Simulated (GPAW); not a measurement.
# Core-hole calculation of the Ge K edge in Ge (Germanium, Fd-3m), part 3 of 3

How does the Ge K edge of Ge (Germanium, Fd-3m) move when the bonds are compressed or stretched?

GPAW 26.7.0; X-ray absorption from dipole matrix elements to empty bands, plane-wave PAW PBE.

So far. Step 4 (Spectrum with XCH, Ge atom 1): The energy difference (zero at 11138 eV) isn't read as a photon energy: for so heavy an absorber the terms left out (the hole's spin, the functional's error) amount to tens of eV or more. Step 6 (Spectrum with XCH, Ge atom 1): The scaled spectrum changes by 7 % r.m.s. The highest intensity below 24 eV goes from 3.4 eV (1.63) to 3.6 eV (1.57).

## Step 8: Spectrum with XCH, Ge atom 1

Shorter bonds are expected to push antibonding states and scattering resonances up, and longer ones down; the cell is scaled to test that.

Changed against the first core-hole run: volume scale from 1 to 0.97.

Contents of xas.py:

```python
import numpy as np
from ase import Atoms
from ase.parallel import parprint, paropen
from gpaw import GPAW, PW, FermiDirac, Mixer, MixerDif, setup_paths
from gpaw.test import gen
setup_paths.insert(0, '.')
gen('Ge', name='fch1s', xcname='PBE', corehole=(1, 0, 1), write_xml=True)
from gpaw.mpi import world
world.barrier()

atoms = Atoms('Ge8',
    cell=[[0, 0, 5.6006664],
     [5.6006664, 0, 0],
     [0, 5.6006664, 0]],
    scaled_positions=[[0.75, 0.75, 0.75],
     [0.75, 0.25, 0.25],
     [0.25, 0.25, 0.75],
     [0.25, 0.75, 0.25],
     [0.5, 0.5, 0.5],
     [0.5, 0, 0],
     [0, 0, 0.5],
     [0, 0.5, 0]],
    pbc=True)
atoms.calc = calc = GPAW(legacy_gpaw=True, mode=PW(430, force_complex_dtype=True), xc='PBE', setups={0: 'fch1s'},
    kpts={'size': (3, 3, 3), 'gamma': True}, occupations=FermiDirac(0.1),
    charge=-1, mixer=Mixer(0.1, 5, 50), maxiter=150,
    convergence={'density': 0.0001, 'eigenstates': 1e-6}, txt='scf.txt')
energy = atoms.get_potential_energy() + calc.get_reference_energy()
ef = calc.get_fermi_level()
out = dict(energy=energy, fermi=ef, forces=atoms.get_forces().tolist())
parprint(f'all-electron energy {energy:.4f} eV, Fermi level {ef:.4f} eV')
ev = np.array([[calc.get_eigenvalues(k, s) for k in range(len(calc.get_ibz_k_points()))] for s in range(calc.get_number_of_spins())])
out['homo'], out['lumo'], out['counts'] = ev[ev < ef].max(), ev[ev > ef].min(), sorted(set((ev < ef).sum((0, 2)).tolist()))
out['filled'] = (ev[:, 0] < ef).sum(1).tolist()

from ase.units import Ha
from gpaw.xas import dipole_matrix_elements
nb = int(calc.get_number_of_electrons() / 2) + 107
top, nb = nb, nb + 8 + nb // 12
nscf = calc.fixed_density(kpts={'size': (4, 4, 4), 'gamma': True}, nbands=nb,
    convergence={'bands': top, 'eigenstates': 5e-3}, maxiter=60, txt='nscf.txt')
cell = atoms.cell.array
ops = [cell.T @ U.T @ np.linalg.inv(cell.T) for U in nscf.wfs.kd.symmetry.op_scc]
E = np.arange(-6, 34, 0.1)
fwhm = np.interp(E, [4, 25], [1.96, 3.5])
Y, X, zero, highest = 0, 0, 1e9, 1e9
for spin in range(nscf.get_number_of_spins()):
    wfs = nscf.wfs
    mine = wfs.bd.get_slice()  # this rank's bands
    A = dipole_matrix_elements(wfs.setups[0])
    eps = np.zeros((wfs.kd.nibzkpts, nb))
    d = np.zeros((3, A.shape[1], wfs.kd.nibzkpts, nb), complex)
    for kpt in wfs.kpt_u:
        if kpt.s == spin and 0 in kpt.P_ani:
            eps[kpt.k, mine] = kpt.eps_n * Ha
            d[:, :, kpt.k, mine] = (kpt.weight * wfs.nspins / 2) ** 0.5 * np.inner(A, kpt.P_ani[0])
    world.sum(eps)
    world.sum(d)
    T = np.einsum('amkn,bmkn->abkn', d, d.conj()).real
    T = sum(np.einsum('ai,ijkn,bj->abkn', R, T, R) for R in ops) / len(ops)
    empty = eps > ef
    zero, highest = min(zero, eps[empty].min()), min(highest, eps[:, top - 1].min())
    lines = [(eps, T, empty)] if spin == 0 else lines + [(eps, T, empty)]
for eps, T, empty in lines:
    f = np.einsum('aakn->akn', T).reshape(3, -1)
    x = eps.ravel() - zero
    w = np.interp(x, E, fwhm) / 2.35482
    g = np.exp(-0.5 * ((E[:, None] - x) / w) ** 2) / (w * (2 * np.pi) ** 0.5)
    Y = Y + (f * empty.ravel()) @ g.T
    X = X + (f * ~empty.ravel()) @ g.T
out.update(E=E.round(2).tolist(), xas=Y.tolist(), xes=X.tolist(), zero=zero, valid=highest - zero, nk=len(eps), nb=nb)
for i in range(0, len(E), 10):
    parprint(f'{E[i]:7.2f}', *(f'{v:10.3e}' for v in Y[:, i]))
import json
with paropen('out.json', 'w') as f:
    json.dump(out, f)
```

The run is started by

```sh
OMP_NUM_THREADS=1 mpirun -n 4 gpaw python xas.py
```

Numbers of over 12 decimals in the logs are rounded to 6 here.

The program printed:

```text
Input parameters:
  charge: -1
  convergence: {density: 0.0001,
                eigenstates: 1e-06}
  kpts: {gamma: True,
         size: (3, 3, 3)}
  maxiter: 150
  mixer: {backend: pulay,
          beta: 0.1,
          method: separate,
          nmaxold: 5,
          weight: 50}
  mode: {ecut: 430.0,
         force_complex_dtype: True,
         name: pw}
  occupations: {fixmagmom: False,
[...]
*p    :     0.508041
*d    :     0.000000
--------------------------------

Diagonalizing with gridspacing h=0.050

state   all-electron     PAW
-------------------------------
4s:      -0.845500    -0.845875
4p:      -0.491959    -0.492291
*d:                   -0.121656
*f:                   -0.021492
-------------------------------
all-electron energy -445678.7262 eV, Fermi level 6.7773 eV
[...]
32.00  8.440e-08  8.440e-08  8.440e-08
  33.00  8.321e-08  8.321e-08  8.321e-08
[key lines of the parts left out:]
Converged after 14 iterations.
Dipole moment: (0.081636, 0.081627, 0.081636) |e|*Ang
Free energy:    -44.667672
Fermi level: 6.77734
```

The job ended after 19 s (4 MPI ranks of Intel Xeon 6975P-C (Granite Rapids), shared host; peak memory 0.25 GiB; 76 s of CPU time).

```csv
E (eV),first run,this run
-2.0,0.01,0.01
-1.0,0.14,0.12
0.0,0.64,0.59
1.0,1.16,1.12
2.0,1.32,1.29
3.0,1.58,1.53
4.0,1.54,1.54
5.0,1.15,1.16
6.0,1.10,1.08
7.0,1.09,1.12
8.0,0.95,0.96
9.0,1.07,1.03
10.0,1.14,1.14
11.0,1.07,1.09
12.0,0.96,1.01
13.0,0.79,0.87
14.0,0.64,0.69
15.0,0.61,0.62
16.0,0.69,0.67
17.0,0.77,0.75
18.0,0.79,0.79
19.0,0.77,0.77
20.0,0.78,0.77
21.0,0.81,0.79
22.0,0.80,0.80
23.0,0.79,0.78
24.0,0.84,0.80
25.0,0.93,0.89
26.0,0.97,0.98
27.0,0.89,0.96
28.0,0.77,0.85
```

Against the first run the r.m.s. difference is 3 %. The highest intensity below 24 eV goes from 3.4 eV (1.63) to 3.6 eV (1.60).

The photon energy of the zero moves by +0.07 eV.

## Step 9: Reference energy of the supercell

The cell changes for the next run, so it gets a reference energy of its own.

The cell differs from the one that the last finished run ended in (a 5.601 → 5.714 Å, b 5.601 → 5.714 Å, c 5.601 → 5.714 Å).

Contents of scf.py:

```python
import numpy as np
from ase import Atoms
from ase.parallel import parprint, paropen
from gpaw import GPAW, PW, FermiDirac, Mixer, MixerDif, setup_paths
from gpaw.test import gen
setup_paths.insert(0, '.')
gen('Ge', name='nch1s', xcname='PBE', corehole=(1, 0, 0), write_xml=True)
from gpaw.mpi import world
world.barrier()

atoms = Atoms('Ge8',
    cell=[[0, 0, 5.71384166],
     [5.71384166, 0, 0],
     [0, 5.71384166, 0]],
    scaled_positions=[[0.75, 0.75, 0.75],
     [0.75, 0.25, 0.25],
     [0.25, 0.25, 0.75],
     [0.25, 0.75, 0.25],
     [0.5, 0.5, 0.5],
     [0.5, 0, 0],
     [0, 0, 0.5],
     [0, 0.5, 0]],
    pbc=True)
atoms.calc = calc = GPAW(legacy_gpaw=True, mode=PW(430, force_complex_dtype=True), xc='PBE', setups={0: 'nch1s'},
    kpts={'size': (3, 3, 3), 'gamma': True}, occupations=FermiDirac(0.1),
    charge=0, mixer=Mixer(0.1, 5, 50), maxiter=150,
    convergence={'density': 0.0001, 'eigenstates': 1e-6}, txt='scf.txt')
energy = atoms.get_potential_energy() + calc.get_reference_energy()
ef = calc.get_fermi_level()
out = dict(energy=energy, fermi=ef, forces=atoms.get_forces().tolist())
parprint(f'all-electron energy {energy:.4f} eV, Fermi level {ef:.4f} eV')
ev = np.array([[calc.get_eigenvalues(k, s) for k in range(len(calc.get_ibz_k_points()))] for s in range(calc.get_number_of_spins())])
out['homo'], out['lumo'], out['counts'] = ev[ev < ef].max(), ev[ev > ef].min(), sorted(set((ev < ef).sum((0, 2)).tolist()))
out['filled'] = (ev[:, 0] < ef).sum(1).tolist()
import json
with paropen('out.json', 'w') as f:
    json.dump(out, f)
```

The run is started by

```sh
OMP_NUM_THREADS=1 mpirun -n 4 gpaw python scf.py
```

The program printed:

```text
Input parameters:
  convergence: {density: 0.0001,
                eigenstates: 1e-06}
  kpts: {gamma: True,
         size: (3, 3, 3)}
  maxiter: 150
  mixer: {backend: pulay,
          beta: 0.1,
          method: separate,
          nmaxold: 5,
          weight: 50}
  mode: {ecut: 430.0,
         force_complex_dtype: True,
         name: pw}
  occupations: {fixmagmom: False,
                name: fermi-dirac,
[...]
4s(2) :    -0.430924     1.107261
*s    :     0.569076
4p(2) :    -0.143178     1.010051
*p    :     0.856822
*d    :     0.000000
--------------------------------

Diagonalizing with gridspacing h=0.050

state   all-electron     PAW
-------------------------------
4s:      -0.430924    -0.431199
4p:      -0.143178    -0.143361
*d:                    0.031896
*f:                    0.067241
-------------------------------
all-electron energy -456817.0008 eV, Fermi level 5.7083 eV
[key lines of the parts left out:]
Converged after 13 iterations.
Dipole moment: (0.000043, 0.000043, 0.000043) |e|*Ang
Free energy:    -35.912165
Fermi level: 5.70835
```

The job ended after 5.3 s (4 MPI ranks; peak memory 0.18 GiB).

Reference energy: -456817.001 eV with the cores included.

## Step 10: Spectrum with XCH, Ge atom 1

Shorter bonds are expected to push antibonding states and scattering resonances up, and longer ones down; the cell is scaled to test that.

Changed against the first core-hole run: volume scale from 1 to 1.03.

xas.py, as its differences from that of step 8:

```diff
@@ -11,5 +11,5 @@
 atoms = Atoms('Ge8',
-    cell=[[0, 0, 5.6006664],
-     [5.6006664, 0, 0],
-     [0, 5.6006664, 0]],
+    cell=[[0, 0, 5.71384166],
+     [5.71384166, 0, 0],
+     [0, 5.71384166, 0]],
     scaled_positions=[[0.75, 0.75, 0.75],
@@ -37,3 +37,3 @@
 from gpaw.xas import dipole_matrix_elements
-nb = int(calc.get_number_of_electrons() / 2) + 107
+nb = int(calc.get_number_of_electrons() / 2) + 114
 top, nb = nb, nb + 8 + nb // 12
```

The run is started by

```sh
OMP_NUM_THREADS=1 mpirun -n 4 gpaw python xas.py
```

The program printed:

```text
Input parameters:
  charge: -1
  convergence: {density: 0.0001,
                eigenstates: 1e-06}
  kpts: {gamma: True,
         size: (3, 3, 3)}
  maxiter: 150
  mixer: {backend: pulay,
          beta: 0.1,
          method: separate,
          nmaxold: 5,
          weight: 50}
  mode: {ecut: 430.0,
         force_complex_dtype: True,
         name: pw}
  occupations: {fixmagmom: False,
[...]
*p    :     0.508041
*d    :     0.000000
--------------------------------

Diagonalizing with gridspacing h=0.050

state   all-electron     PAW
-------------------------------
4s:      -0.845500    -0.845875
4p:      -0.491959    -0.492291
*d:                   -0.121656
*f:                   -0.021492
-------------------------------
all-electron energy -445679.1295 eV, Fermi level 6.1835 eV
[...]
32.00  8.682e-08  8.682e-08  8.682e-08
  33.00  8.819e-08  8.819e-08  8.819e-08
[key lines of the parts left out:]
Converged after 14 iterations.
Dipole moment: (0.075444, 0.075444, 0.075444) |e|*Ang
Free energy:    -45.068062
Fermi level: 6.18349
```

Wall time 20 s (4 MPI ranks); peak memory 0.26 GiB.

```csv
E (eV),first run,this run
-2.0,0.01,0.01
-1.0,0.14,0.15
0.0,0.64,0.67
1.0,1.16,1.19
2.0,1.32,1.37
3.0,1.58,1.64
4.0,1.54,1.51
5.0,1.15,1.14
6.0,1.10,1.12
7.0,1.09,1.04
8.0,0.95,0.96
9.0,1.07,1.10
10.0,1.14,1.13
11.0,1.07,1.04
12.0,0.96,0.90
13.0,0.79,0.71
14.0,0.64,0.60
15.0,0.61,0.62
16.0,0.69,0.72
17.0,0.77,0.79
18.0,0.79,0.78
19.0,0.77,0.77
20.0,0.78,0.80
21.0,0.81,0.82
22.0,0.80,0.80
23.0,0.79,0.81
24.0,0.84,0.88
25.0,0.93,0.95
26.0,0.97,0.92
27.0,0.89,0.82
28.0,0.77,0.72
```

Against the first run the r.m.s. difference is 4 %. The highest intensity below 24 eV stays at 3.4 eV.

The photon energy of the zero moves by -0.05 eV.

## Step 11: Supercell without a hole, the energy reference

The cell changes for the next run, so it gets a reference energy of its own.

The cell differs from the one that the last finished run ended in (a 5.714 → 5.769 Å, b 5.714 → 5.769 Å, c 5.714 → 5.769 Å).

scf.py, as its differences from that of step 9:

```diff
@@ -11,5 +11,5 @@
 atoms = Atoms('Ge8',
-    cell=[[0, 0, 5.71384166],
-     [5.71384166, 0, 0],
-     [0, 5.71384166, 0]],
+    cell=[[0, 0, 5.76878582],
+     [5.76878582, 0, 0],
+     [0, 5.76878582, 0]],
     scaled_positions=[[0.75, 0.75, 0.75],
```

The run is started by

```sh
OMP_NUM_THREADS=1 mpirun -n 4 gpaw python scf.py
```

The program printed:

```text
Input parameters:
  convergence: {density: 0.0001,
                eigenstates: 1e-06}
  kpts: {gamma: True,
         size: (3, 3, 3)}
  maxiter: 150
  mixer: {backend: pulay,
          beta: 0.1,
          method: separate,
          nmaxold: 5,
          weight: 50}
  mode: {ecut: 430.0,
         force_complex_dtype: True,
         name: pw}
  occupations: {fixmagmom: False,
                name: fermi-dirac,
[...]
4s(2) :    -0.430924     1.107261
*s    :     0.569076
4p(2) :    -0.143178     1.010051
*p    :     0.856822
*d    :     0.000000
--------------------------------

Diagonalizing with gridspacing h=0.050

state   all-electron     PAW
-------------------------------
4s:      -0.430924    -0.431199
4p:      -0.143178    -0.143361
*d:                    0.031896
*f:                    0.067241
-------------------------------
all-electron energy -456817.0404 eV, Fermi level 5.3744 eV
[key lines of the parts left out:]
Converged after 12 iterations.
Dipole moment: (0.000041, 0.000041, 0.000041) |e|*Ang
Free energy:    -35.953172
Fermi level: 5.37436
```

The job ended after 4.9 s (4 MPI ranks; peak memory 0.18 GiB).

Reference energy: -456817.040 eV with the cores included.

## Step 12: Spectrum with XCH, Ge atom 1

Shorter bonds are expected to push antibonding states and scattering resonances up, and longer ones down; the cell is scaled to test that.

Changed against the first core-hole run: volume scale from 1 to 1.06.

xas.py, as its differences from that of step 10:

```diff
@@ -11,5 +11,5 @@
 atoms = Atoms('Ge8',
-    cell=[[0, 0, 5.71384166],
-     [5.71384166, 0, 0],
-     [0, 5.71384166, 0]],
+    cell=[[0, 0, 5.76878582],
+     [5.76878582, 0, 0],
+     [0, 5.76878582, 0]],
     scaled_positions=[[0.75, 0.75, 0.75],
@@ -37,3 +37,3 @@
 from gpaw.xas import dipole_matrix_elements
-nb = int(calc.get_number_of_electrons() / 2) + 114
+nb = int(calc.get_number_of_electrons() / 2) + 117
 top, nb = nb, nb + 8 + nb // 12
```

The run is started by

```sh
OMP_NUM_THREADS=1 mpirun -n 4 gpaw python xas.py
```

The program printed:

```text
Input parameters:
  charge: -1
  convergence: {density: 0.0001,
                eigenstates: 1e-06}
  kpts: {gamma: True,
         size: (3, 3, 3)}
  maxiter: 150
  mixer: {backend: pulay,
          beta: 0.1,
          method: separate,
          nmaxold: 5,
          weight: 50}
  mode: {ecut: 430.0,
         force_complex_dtype: True,
         name: pw}
  occupations: {fixmagmom: False,
[...]
*p    :     0.508041
*d    :     0.000000
--------------------------------

Diagonalizing with gridspacing h=0.050

state   all-electron     PAW
-------------------------------
4s:      -0.845500    -0.845875
4p:      -0.491959    -0.492291
*d:                   -0.121656
*f:                   -0.021492
-------------------------------
all-electron energy -445679.2147 eV, Fermi level 5.9130 eV
[...]
32.00  8.910e-08  8.910e-08  8.910e-08
  33.00  9.160e-08  9.160e-08  9.160e-08
[key lines of the parts left out:]
Converged after 14 iterations.
Dipole moment: (0.071610, 0.071610, 0.071610) |e|*Ang
Free energy:    -45.153647
Fermi level: 5.91305
```

The job ended after 21 s (4 MPI ranks; peak memory 0.26 GiB).

```csv
E (eV),first run,this run
-2.0,0.01,0.01
-1.0,0.14,0.16
0.0,0.64,0.72
1.0,1.16,1.23
2.0,1.32,1.40
3.0,1.58,1.67
4.0,1.54,1.50
5.0,1.15,1.15
6.0,1.10,1.12
7.0,1.09,1.01
8.0,0.95,0.98
9.0,1.07,1.13
10.0,1.14,1.12
11.0,1.07,1.00
12.0,0.96,0.84
13.0,0.79,0.65
14.0,0.64,0.58
15.0,0.61,0.64
16.0,0.69,0.75
17.0,0.77,0.80
18.0,0.79,0.78
19.0,0.77,0.78
20.0,0.78,0.82
21.0,0.81,0.82
22.0,0.80,0.80
23.0,0.79,0.84
24.0,0.84,0.91
25.0,0.93,0.94
26.0,0.97,0.87
27.0,0.89,0.76
28.0,0.77,0.69
```

Against the first run the r.m.s. difference is 7 %. The highest intensity below 24 eV goes from 3.4 eV (1.63) to 3.2 eV (1.69).

The photon energy of the zero moves by -0.10 eV.

## Step 13: The volumes side by side

```csv
volume,nearest distance (Å),shift of the zero (eV),maximum 1 (eV above own zero),maximum 2 (eV above own zero),maximum 3 (eV above own zero)
0.94,2.400,+0.14,3.6,10.2,27.0
0.97,2.425,+0.07,3.6,10.0,26.4
1,2.450,+0.00,3.4,9.8,25.8
1.03,2.474,-0.05,3.4,9.6,25.2
1.06,2.498,-0.10,3.2,9.4,24.8
```

The curves, each shifted by its zero's change so that they share one photon-energy axis, counted from the zero at V × 1:

```csv
E (eV),V × 0.94,V × 0.97,V × 1,V × 1.03,V × 1.06
-2.0,0.00,0.01,0.01,0.01,0.02
-1.0,0.07,0.11,0.14,0.16,0.20
0.0,0.44,0.55,0.64,0.70,0.78
1.0,1.00,1.09,1.16,1.21,1.25
2.0,1.23,1.28,1.32,1.38,1.43
3.0,1.43,1.51,1.58,1.64,1.68
4.0,1.56,1.55,1.54,1.49,1.46
5.0,1.24,1.18,1.15,1.13,1.14
6.0,1.04,1.07,1.10,1.12,1.12
7.0,1.14,1.13,1.09,1.03,0.99
8.0,1.01,0.97,0.95,0.97,0.99
9.0,0.98,1.02,1.07,1.11,1.13
10.0,1.11,1.14,1.14,1.13,1.11
11.0,1.11,1.09,1.07,1.03,0.99
12.0,1.05,1.02,0.96,0.89,0.82
13.0,0.96,0.88,0.79,0.71,0.64
14.0,0.79,0.70,0.64,0.60,0.58
15.0,0.66,0.62,0.61,0.63,0.65
16.0,0.65,0.66,0.69,0.73,0.76
17.0,0.71,0.75,0.77,0.79,0.80
18.0,0.78,0.79,0.79,0.78,0.77
19.0,0.79,0.77,0.77,0.77,0.78
20.0,0.76,0.77,0.78,0.80,0.82
21.0,0.77,0.79,0.81,0.82,0.82
22.0,0.79,0.80,0.80,0.80,0.81
23.0,0.78,0.78,0.79,0.81,0.85
24.0,0.76,0.79,0.84,0.89,0.92
25.0,0.82,0.89,0.93,0.95,0.93
26.0,0.94,0.98,0.97,0.92,0.86
27.0,1.01,0.97,0.89,0.81,0.75
28.0,0.95,0.86,0.77,0.71,0.68
```

## Step 14: Summary of results

- absorber and edge: Ge K, atom 1 of the ground-state input (counted from 1)
- surroundings: 4 Ge at 2.45 Å (tetrahedral, site symmetry -43m)
- highest intensity below 24 eV: 3.4 eV above the zero, height 1.63

**Reading.** From V × 0.94 to V × 1.06 the nearest distance grows by 0.098 Å and the zero moves by -0.24 eV. Above their own zero, the maxima move from 3.6 to 3.2 eV, from 10.2 to 9.4 eV and from 27.0 to 24.8 eV. The one highest in energy moves most, in the direction that the rule ΔE·R² ≈ constant for scattering resonances gives. The Ge K edge of atom 1, with 4 Ge at 2.45 Å (tetrahedral, site symmetry -43m), has its highest intensity of the first 24 eV at 3.4 eV above the zero, 1.6 times the mean level of the first 20 eV (Gaussian full width 1.96 eV up to 4 eV, rising linearly to 3.5 eV at 25 eV). The script folds with a Gaussian, whereas the core hole's own line is a Lorentzian, so the onset is too steep and the first peak too high. The unit cell's mesh shows no gap over 0.35 eV. That is right for a metallic compound; for a small-gap or correlated insulator it would be the fault of the functional or of the assumed magnetic order, and the hole would be screened too well. The holes are only 5.7 Å apart, so the shape is probably not converged with cell size; no larger cell was run here. The structure is a published determination, not relaxed.

[Banner, clock and machine lines of the logs are left out without a mark of their own.]

[Logs are printed without paths, hosts, clocks, repeated set-up lines and the standing remarks that a program may print on its own settings, such as how far it seeks lower states.]

[Hosts, paths, dates, database ids (printed as entryN), source tags and the programs' standing remarks are cut or masked in the printed files.]

[Lists of maxima count a maximum above −3 eV only where it reaches 4 % of the highest in the window and stands out from its surroundings by 2 % of it (1.5 % where it reaches 55 %); shoulders and weaker maxima are passed over, and of the rest the first, up to two pre-edge ones and the few strongest are named.]
